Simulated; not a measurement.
**CaS (Oldhamite): the dielectric response by several routes**

Wanted: ε∞ of CaS (Oldhamite) from perturbation theory, a sum over states and the RPA step of G0W0, with cost.

Method: linear response on PBE, plane waves, PAW.

The database entry behind the starting cell differs from later determinations by our own check (0.1 to 0.3 % short, probably kX units), so it need not match the best structure at ambient conditions.

**1. Starting point**

It takes space group Fm-3m (No. 225, cubic). Conventional cell: a = 5.686 Å, b = 5.686 Å, c = 5.686 Å, α = 90.00°, β = 90.00°, γ = 90.00°. Nearest to Ca lie 6 S at 2.84 Å. Nearest to S lie 6 Ca at 2.84 Å. Farther neighbours and most contacts between anions are not listed.

The cell and positions come from the Crystallography Open Database and are kept as given unless a step says otherwise.

**2. Response to a homogeneous field**

ε∞ sets how strongly the crystal screens. Perturbation theory gives it with local fields and without a sum over empty bands.

This step: dielectric response by perturbation theory, PBE, plane waves, PAW; PAW set soft_1.

The input, input.yaml:

```yaml
crystal:
  lattice:
    - [0.0, 2.843, 2.843]
    - [2.843, 0.0, 2.843]
    - [2.843, 2.843, 0.0]
  atoms:
    - { symbol: Ca, position: [0.0, 0.0, 0.0] }
    - { symbol: S, position: [0.5, 0.5, 0.5] }
kpoints:
  mp_grid: { grid: [6, 6, 6] }
hamiltonian:
  xc: pbe
  pseudopotentials: { kind: paw, paw: { folder: soft_1 } }
scf:
  occupations: { method: fixed }
dielectric: {}
```

Started as:

```bash
$ dft run input.yaml --threads 24 --pin off --max-ram 82944MiB --backend cuda --events-out ev --progress --plain --runs-dir out --devices 1 --max-vram 78GiB
```

Numbers of over 12 decimals in the logs are rounded to 6 here.

What it wrote:

```text
GPUs: using 1 of 1 available (devices: 1).
Engine: dft, aarch64-unknown-linux-gnu
Pseudopotentials: kind: paw
Pseudopotential: Ca, paw, valence charge 10, recommended cutoff 420 eV (normal), soft_1/Ca.paw
Pseudopotential: S, paw, valence charge 6, recommended cutoff 420 eV (normal), soft_1/S.paw
Functional definition: PBE
  parameter kappa = 0.804
  parameter beta = 0.066725
  exchange = pbe_x(kappa = kappa, mu = beta*pi^2/3)
  correlation = pbe_c(beta = beta)
device memory: the entry about to start is reckoned to put 0.6 GiB on a device that reports 180.0 GiB free (of which the cap on the GPU budget leaves the run 78.0 GiB)
GPU FFT provider: cuFFT
GPU libraries: cuBLAS 13.8.1, cuFFT 12.4.0, cuSOLVER 12.3.2
GPU matrix products: emulated (plane waves: as basis.precision tells), large ones in fixed point in workspaces of 1.00 GiB
Crystal: 2 atoms, lattice volume = 45.958 Å³
Basis set: ecut = 420 eV, 893 PW (Γ), exchange–correlation on 54×54×54 points (8 copies of the dense FFT grid, shifted against one another)
Bands: 12, of which v1, the nominal top of the filled ones, is band 8 counted from 1 (7 counted from 0)
Symmetry: 48 space group operations
k-points: 30 of 216 (irreducible under 8 space group operations, time reversal used)
Non-local potential: Ca, projectors of the file, l = 0: 3, l = 1: 2, l = 2: 2
Non-local potential: S, projectors of the file, l = 0: 2, l = 1: 2, l = 2: 1
PAW form: soft (Blöchl's): semilocal exchange-correlation on the pseudo side does not see the compensation charge
PAW one-centre angular grid: Ca, 110 points (default); XC on 64 Gauss nodes
PAW one-centre angular grid: S, 110 points (default); XC on 64 Gauss nodes
Initial density: superposition of atomic densities (chi_scale 0.1, normalization cell, long waves kept (reshape's long-wave potential 0.00 eV rms))
Initial wavefunctions: pseudopotential atomic-orbital guess
GPU buffer pool allocated for 19683 grid points (all kernels)
GPU transforms: local potential and band sums: pruned to the plane-wave sphere, on 27×27×27
Functional: x = pbe(κ = 0.804, μ = 0.219515), c = pbe(β = 0.066725)
SCF iter   1: F=—  HF=-2723.532975 eV  |F-HF|=—  |Δ(HF+E_count)|=         —  Δρ=3.62e-2  dr2=8.05e-1  ethr=3.10e-3  ⟨swp⟩=4.1  Hψ=2053  notcnv=0  defer=18
preconditioner: auto → none  [insulator: Δε(μ)=1.700 eV  Ē_g=8.365 eV  n_scr=14 (ndim 8)  ℏωp=15.5 eV  f_vac=0.000  ε∞_Penn≈4.4]
SCF iter   2: F=—  HF=-2723.262683 eV  |F-HF|=—  |Δ(HF+E_count)|=   2.70e-1  Δρ=1.33e-2  dr2=1.08e-1  ethr=3.10e-3  ⟨swp⟩=3.2  Hψ=1034  notcnv=0  defer=36
SCF iter   3: F=—  HF=-2723.256619 eV  |F-HF|=—  |Δ(HF+E_count)|=   6.06e-3  Δρ=6.42e-3  dr2=1.41e-2  ethr=6.78e-4  ⟨swp⟩=2.3  Hψ=549  notcnv=0  defer=51
SCF iter   4: F=—  HF=-2723.261301 eV  |F-HF|=—  |Δ(HF+E_count)|=   4.68e-3  Δρ=1.78e-3  dr2=1.15e-3  ethr=8.80e-5  ⟨swp⟩=2.7  Hψ=545  notcnv=0  defer=51
SCF iter   5: F=—  HF=-2723.262062 eV  |F-HF|=—  |Δ(HF+E_count)|=   7.60e-4  Δρ=1.36e-4  dr2=7.08e-6  ethr=7.17e-6  ⟨swp⟩=2.2  Hψ=536  notcnv=0  defer=54
SCF iter   6: F=—  HF=-2723.262068 eV  |F-HF|=—  |Δ(HF+E_count)|=   6.87e-6  Δρ=3.67e-5  dr2=9.31e-7  ethr=4.43e-8  ⟨swp⟩=2.0  Hψ=569  notcnv=0  defer=32
SCF iter   7: F=—  HF=-2723.262099 eV  |F-HF|=—  |Δ(HF+E_count)|=   3.01e-5  Δρ=4.95e-6  dr2=1.75e-8  ethr=5.82e-9  ⟨swp⟩=2.5  Hψ=570  notcnv=0  defer=6
SCF iter   8: F=-2723.262099 eV  HF=-2723.262099 eV  |F-HF|=2.27e-12  |Δ(HF+E_count)|=   5.82e-9  Δρ=2.10e-7  dr2=8.14e-12  ethr=1.00e-12  ⟨swp⟩=5.1  Hψ=2678  notcnv=0
SCF 1 converged in 8 iterations: F = -2723.262099 eV  dr2 = 8.14e-12
  greatest PAW one-centre occupation: 0.995 electrons in one spin orbital (limit 2), on the Ca atom at site 0 (counted from 0), in its partial waves of l = 0
the response reads at least the filled bands of the reference SCF and the lowest empty band at each k-point, and that SCF's band table does not vouch for those bands. The notice of the band table in this run's record says why
device memory: the entry about to start is reckoned to put 0.3 GiB on a device that reports 180.0 GiB free (of which the cap on the GPU budget leaves the run 78.0 GiB)
NSCF: frozen V_eff on 1 k-points
device memory: the entry about to start is reckoned to put 0.3 GiB on a device that reports 179.2 GiB free (of which the cap on the GPU budget leaves the run 78.0 GiB)
NSCF: frozen V_eff on 1 k-points
device memory: the entry about to start is reckoned to put 0.1 GiB on a device that reports 178.6 GiB free (of which the cap on the GPU budget leaves the run 78.0 GiB)
device memory: the entry about to start is reckoned to put 4.3 GiB on a device that reports 178.6 GiB free (of which the cap on the GPU budget leaves the run 78.0 GiB)
DFPT response loops at Γ: preconditioner auto → none (the input reference at scf.mixing.eps_inf says where Resta's filter doesn't serve); β = 0.50; Broyden in place of MSR1
── the response to a field inside a basis, on 6×6×6 k-points: an SCF that follows is theirs, and a resumed run solves both again ──
device memory: the entry about to start is reckoned to put 0.2 GiB on a device that reports 175.9 GiB free (of which the cap on the GPU budget leaves the run 78.0 GiB)
GPU FFT provider: cuFFT
GPU libraries: cuBLAS 13.8.1, cuFFT 12.4.0, cuSOLVER 12.3.2
GPU matrix products: emulated (plane waves: as basis.precision tells), large ones in fixed point in workspaces of 1.00 GiB
Bands: 9, of which v1, the nominal top of the filled ones, is band 8 counted from 1 (7 counted from 0)
k-points: 28 of 216 (irreducible under 12 space group operations)
Initial density: handed on by an earlier stage of this run
Initial wavefunctions: pseudopotential atomic-orbital guess (no wavefunctions were taken with the density)
GPU buffer pool allocated for 19683 grid points (all kernels)
GPU transforms: band sums: pruned to the plane-wave sphere, on 27×27×27
Eigensolver: Dense (28 Hₖ)
SCF iter   1: F=—  HF=-2723.261173 eV  |F-HF|=—  |Δ(HF+E_count)|=         —  Δρ=7.60e-5  dr2=1.05e-6  ethr=1.00e-1
preconditioner: auto → none  [insulator: Δε(μ)=2.675 eV  Ē_g=14.950 eV  n_scr=14 (ndim 8)  ℏωp=20.5 eV  f_vac=0.000  ε∞_Penn≈2.9]
SCF iter   2: F=—  HF=-2723.261174 eV  |F-HF|=—  |Δ(HF+E_count)|=   1.47e-6  Δρ=3.99e-5  dr2=1.38e-7  ethr=6.56e-9
SCF iter   3: F=-2723.261175 eV  HF=-2723.261175 eV  |F-HF|=1.44e-7  |Δ(HF+E_count)|=   4.27e-7  Δρ=1.88e-5  dr2=3.09e-8  ethr=8.65e-10
SCF 1 converged in 3 iterations: F = -2723.261175 eV  dr2 = 3.09e-8
device memory: the entry about to start is reckoned to put 0.1 GiB on a device that reports 175.9 GiB free (of which the cap on the GPU budget leaves the run 78.0 GiB)
device memory: the entry about to start is reckoned to put 0.3 GiB on a device that reports 175.9 GiB free (of which the cap on the GPU budget leaves the run 77.9 GiB)
DFPT response loops at Γ: mixed as the last ones told, above
SCF converged after 8 iterations
Free energy (F): -2723.262099 eV
Harris-Foulkes:  -2723.262099 eV  (|F-HF|=2.27e-12)
Internal energy: -2723.262099 eV  (E = F + TS)
E sigma→0 (E₀):  -2723.262099 eV
Fermi energy:    6.033775 eV
--- Per-component energies (eV) ---
  E_band       = -133.572097
  E_kinetic    = 361.524224
  E_local      = -829.237023  (includes V_loc(G=0)·N_el)
  E_nonlocal   = 124.209672
  E_hartree    = 267.717155
  E_xc         = -218.554679
  E_vxc        = -243.761382  (∫ρ·V_xc dr)
  E_paw        = -1473.787351  (= ΣΔE_a)
  E_vpaw       = -81.741824  (= ΣTr[D̂ρ^β])
  E_aug_tail   = -0.000005  (compensation charges beyond the density's cutoff)
  E_ewald      = -955.134092
  E_smearing   = -0.000000  (= −TS)
  E_closure    = -0.000000  (closes the sum)
  Σ components = -2723.262099   (vs F -2723.262099, Δ=0.00e0)
--- Band table (eV; the first three rows and the last of 30) ---
  k-point 0: bands = [... 4 lower, -5.3020, 6.0338, 6.0338, 6.0338, 10.1955, 10.1955, 10.1955, 10.2170]
  k-point 1: bands = [... 4 lower, -5.1151, 4.9879, 5.6647, 5.6647, 10.2109, 10.5856, 10.5856, 11.4424]
  k-point 2: bands = [... 4 lower, -4.7096, 3.5364, 5.1017, 5.1017, 10.5744, 11.5184, 11.5184, 12.7268]
  k-point 29: bands = [... 4 lower, -4.5870, 3.9665, 4.6237, 4.6469, 9.7036, 11.9420, 11.9485, 12.5722]
--- Dielectric response (ions clamped): 3 representative field directions + reference, inside a basis on a mesh of 216 k-points (Σ response iterations 12) ---
  ε∞ (high-frequency dielectric tensor):
        5.016260    -0.000000    -0.000000
       -0.000000     5.016260     0.000000
       -0.000000     0.000000     5.016260
  Born effective charges Z* (e; rows j = field, columns β = displacement):
    site 0:
         2.36134    0.00000    0.00000
         0.00000    2.36134   -0.00000
         0.00000    0.00000    2.36134
    site 1:
        -2.36134   -0.00000   -0.00000
        -0.00000   -2.36134    0.00000
        -0.00000   -0.00000   -2.36134
  Z* charge neutrality: 1.155e-3 e pre-enforcement
  solved inside a basis spanned on kpoints, on 6×6×6 k-points, its susceptibility summed on 10×10×10: ε∞ is read to err by 1.2e-2, Z* by 1.1e-2 e (field_mesh: kpoints solves on kpoints); Z* is corrected for what the basis lacks
```

Run time: 3.6 s. Hardware: 1 × NVIDIA GB200 (shared by 2 runs) with 24 threads of Arm Neoverse V2, shared host; peak memory 1.1 GiB.

This step gave:

- stated error of ε∞: 0.012

One over ε∞ averages 0.20, somewhat under the quarter of exact exchange in PBE0.

High-frequency dielectric tensor:

```
5.02 0.00 0.00
0.00 5.02 0.00
0.00 0.00 5.02
```

Born effective charge (e), principal values of the symmetric part by kind of site:

```tsv
atom	atoms with these values	low	middle	high	mean
Ca1	1	2.36	2.36	2.36	2.36
S2	1	-2.36	-2.36	-2.36	-2.36
```

In full for S2:

```
-2.36  0.00  0.00
 0.00 -2.36  0.00
 0.00  0.00 -2.36
```

**3. Independent-particle spectrum**

The independent-particle spectrum shows where the oscillator strength lies, before excitons and local fields.

This step: independent-particle optics on PBE, plane waves, PAW; PAW set soft_1.

input.yaml, the sections that differ from step 2:

```yaml
kpoints:
  mp_grid: { grid: [8, 8, 8] }
scf:
  occupations: { method: fixed }
  n_extra_bands: 31
output:
  optics: { e_range: [0, 25], de: 0.1, sigma: 0.2 }
# crystal, hamiltonian: as in step 2
# dielectric: removed
```

What it wrote:

```text
[...]
GPUs: using 1 of 1 available (devices: 1).
[...]
GPU FFT provider: cuFFT
GPU libraries: cuBLAS 13.8.1, cuFFT 12.4.0, cuSOLVER 12.3.2
[...]
Crystal: 2 atoms, lattice volume = 45.958 Å³
Basis set: ecut = 420 eV, 893 PW (Γ)
Bands: 39, of which v1, the nominal top of the filled ones, is band 8 counted from 1 (7 counted from 0)
[... 1 set-up line as in the run before ...]
[...]
k-points: 29 of 512
[...]
GPU buffer pool allocated for 19683 grid points (all kernels)
[...]
SCF iter   1: F=—  HF=-2723.534354 eV  |F-HF|=—  |Δ(HF+E_count)|=         —  Δρ=3.61e-2  dr2=8.02e-1  ethr=3.10e-3  ⟨swp⟩=4.3  Hψ=4462  notcnv=0  defer=753
[...]
SCF iter   9: F=-2723.262623 eV  HF=-2723.262623 eV  |F-HF|=4.55e-13  |Δ(HF+E_count)|=  2.97e-10  Δρ=8.40e-8  dr2=2.73e-12  ethr=1.00e-12  ⟨swp⟩=11.5  Hψ=9552  notcnv=0
SCF 1 converged in 9 iterations: F = -2723.262623 eV  dr2 = 2.73e-12
[...]
Optics k sum: 0 of 29 k-points
Optics k sum: 2 of 29 k-points
[...]
Optics k sum: 29 of 29 k-points
[...]
SCF converged after 9 iterations
Free energy (F): -2723.262623 eV
[...]
Internal energy: -2723.262623 eV  (E = F + TS)
E sigma→0 (E₀):  -2723.262623 eV
Fermi energy:    6.033100 eV
[...]
--- Band table (eV; the first three rows and the last of 29) ---
  k-point 0: bands = [... 4 lower, -5.3027, 6.0331, 6.0331, 6.0331, 10.1956, 10.1956, 10.1956, 10.2166, ... 27 higher]
  k-point 1: bands = [... 4 lower, -5.1943, 5.3717, 5.8068, 5.8068, 10.1946, 10.4247, 10.4247, 10.9847, ... 27 higher]
  k-point 2: bands = [... 4 lower, -4.9191, 4.2043, 5.3614, 5.3614, 10.3216, 11.0059, 11.0059, 12.2171, ... 27 higher]
  k-point 28: bands = [... 4 lower, -4.5580, 4.2447, 4.2447, 4.4779, 10.8618, 10.8618, 12.0387, 12.4723, ... 27 higher]
```

Wall time 2.3 s (1 × NVIDIA GB200 (shared by 2 runs) with 24 threads); peak memory 1.3 GiB.

This step gave:

| Item | Value |
| --- | --- |
| ε∞ without local fields (xx, yy, zz) | 5.462, 5.462, 5.462 |
| electrons in the f-sum (xx, yy, zz) | 12.27, 12.27, 12.27 |
| bands in the explicit sum (the static value is completed to all bands) | 39 |

The sum gives ε∞ = 5.46 without local fields.

Independent particles, no local fields, Gaussian width 0.2 eV. The ε₂, xx=yy=zz by photon energy; read off at these points:

```tsv
photon energy (eV)	ε₂, xx=yy=zz
2.0	0
3.0	0.167
4.0	4.42
5.0	6.52
6.0	7.60
6.2	8.01
7.0	7.20
8.0	5.82
9.0	3.25
10.0	1.35
11.0	1.67
12.0	2.35
13.0	0.953
14.0	0.872
15.0	0.475
16.0	0.460
17.0	0.552
18.0	0.157
19.0	0.144
20.0	0.107
21.0	0.0776
22.0	0.0326
23.0	0.203
24.0	0.528
25.0	1.02
```

The loss function, xx=yy=zz has structure finer than the step of the table below, so its rows give means over 1 eV, whole bins alone (the curve runs from 0 to 25 eV). Peaks (eV: height): 16.2: 2.28, 17.3: 3.87.

Independent particles, no local fields, Gaussian width 0.2 eV. Loss function, xx=yy=zz against photon energy; means over each step:

photon energy (eV), loss function, xx=yy=zz and a bar:
```
        2       0.00 
        3       0.01 
        4       0.05 #
        5       0.08 #
        6       0.11 #
        7       0.14 ##
        8       0.16 ##
        9       0.24 ###
       10       0.55 #######
       11       0.54 #######
       12       0.41 ######
       13       0.73 ##########
       14       1.03 ##############
       15       1.66 ######################
       16       1.97 ##########################
       17       2.25 ##############################
       18       1.06 ##############
       19       0.52 #######
       20       0.21 ###
       21       0.10 #
       22       0.04 #
       23       0.09 #
       24       0.17 ##
```

**4. RPA screening from the G0W0 run**

Now the one-shot GW correction: screening in the RPA, then the self-energy of the levels asked for. This step takes PAW set soft_1 files.

This step: G0W0 on PBE, plane waves, PAW; PAW set soft_1.

input.yaml, the sections that differ from step 3:

```yaml
kpoints:
  mp_grid: { grid: [6, 6, 6] }
scf:
  occupations: { method: fixed }
gw:
  n_empty_bands: 295
  ecut_chi: 200.0
  qp_bands: [v2, c2]
  qp_kpoints: band_edges
  screening: { model: contour_deformation }
# crystal, hamiltonian: as in step 3
# output: removed
```

What it wrote:

```text
GPUs: using 1 of 1 available (devices: 1).
[...]
GPU FFT provider: cuFFT
GPU libraries: cuBLAS 13.8.1, cuFFT 12.4.0, cuSOLVER 12.3.2
[...]
Crystal: 2 atoms, lattice volume = 45.958 Å³
Basis set: ecut = 420 eV, 893 PW (Γ)
Bands: 12, of which v1, the nominal top of the filled ones, is band 8 counted from 1 (7 counted from 0)
[... 1 set-up line as in the run before ...]
[...]
k-points: 16 of 216
[...]
1    10     10.5855    -6.8477    -5.0537   -13.1628  0.7815    11.8751    11.8469  root
[...]
15     7      4.6238   -17.0991     2.2537   -13.6784  0.7552     3.4313     3.4568  root
    15     8      4.6470   -17.2908     2.2527   -13.8980  0.7524     3.4823     3.5069  root
    15     9      9.7036    -6.6787    -4.4365   -11.9905  0.7909    10.5898    10.5789  root
    15    10     11.9419    -7.9904    -5.1644   -14.4947  0.7786    13.3137    13.2817  root
[key lines of the parts left out:]
SCF converged after 7 iterations
Free energy (F): -2723.262121 eV
Fermi energy:    6.033850 eV
```

The job ended after 5.8 s (1 × NVIDIA GB200 (shared by 2 runs) with 24 threads; peak memory 1.3 GiB; 19 s of CPU time).

This step gave:

```yaml
bands_summed: 303
rpa_eps_infinity_on_this_mesh_eigenvalues: 4.703, 4.703, 4.703
plane_waves_in_the_screening_matrix: 283
g0w0_gap_on_the_mesh: 4.186 eV
k_of_the_valence_top: 0, 0, 0
k_of_the_conduction_bottom: 0, -0.5, -0.5
starting_gap_on_the_mesh: 2.350 eV
least_direct_g0w0_gap_on_the_computed_points: 5.068 eV
```

The gap on the mesh goes from 2.35 eV to 4.19 eV, a correction of +1.84 eV. Between the two edge states, bare exchange in place of the xc potential would open the gap by 7.67 eV, and correlation takes back 5.83 eV.

Mean over the mesh in bins of 0.25 1/Å. Table of static inverse dielectric function, diagonal by length of q+G:

```tsv
length of q+G (Å⁻¹)	static inverse dielectric function, diagonal
0.34	0.243
0.58	0.284
1.03	0.388
1.26	0.449
1.50	0.508
2.00	0.637
2.26	0.693
2.51	0.738
2.99	0.806
3.24	0.835
3.49	0.860
4.00	0.902
4.26	0.918
4.51	0.931
5.00	0.950
5.25	0.958
5.51	0.964
6.00	0.974
6.26	0.978
6.51	0.982
7.00	0.988
7.19	0.990
```

**5. The values together**

Times are wall times on 1 × NVIDIA GB200 (shared by 2 runs) with 24 threads of Arm Neoverse V2, shared host, good to a factor of about two.

```tsv
method	mesh	ε∞, low	middle	high	mean	time
perturbation theory (local fields and xc kernel)	6×6×6 (response on 216 points)	5.02	5.02	5.02	5.02	3.6 s
sum over states (no local fields)	8×8×8	5.46	5.46	5.46	5.46	2.3 s
RPA with local fields, on the GW mesh	6×6×6	4.70	4.70	4.70	4.70	5.8 s
```

**6. What came out**

```yaml
perturbation_theory_local_fields_and_xc_kernel: 5.02, 5.02, 5.02
sum_over_states_no_local_fields: 5.46, 5.46, 5.46
rpa_with_local_fields_on_the_gw_mesh: 4.70, 4.70, 4.70
```

In words: Mean Born effective charge: Ca1 2.36, S2 -2.36 e. The most distinct maxima of the ε₂, xx=yy=zz lie at 6.2 and 11.9 eV, the highest at 6.2 eV. Distinct peaks of the loss function, xx=yy=zz stand at 16.2 and 17.3 eV; the one at 17.3 eV is strongest. The sum without local fields gives 5.46 in the mean against 5.02 by perturbation theory; local fields lower ε∞ and the xc kernel gives part of it back, though the sum also carries the error of its own mesh. The RPA values on the 6×6×6 mesh average 0.94 times those of perturbation theory (means 4.70 and 5.02). Without the xc kernel RPA should lie a little lower, as the mean does. PBE usually puts the gap too low, which tends to raise ε∞. Ions are clamped, so the lattice part of the static constant is not in these numbers.

[Paths, hosts, dates, memory and timing lines, banners, echoed tables and standing remarks are left out of the program output.]

[Logs are printed without paths, hosts, clocks, repeated set-up lines and the standing remarks that a program may print on its own settings, such as how far it seeks lower states.]

[Runs of the session that timed out or met a known fault of the program may be left out.]

[Cells called generated may have been cut or substituted from an entry of the Crystallography Open Database or the Materials Project.]

[Hosts, paths, dates, database ids (printed as entryN), source tags and the programs' standing remarks are cut or masked in the printed files.]
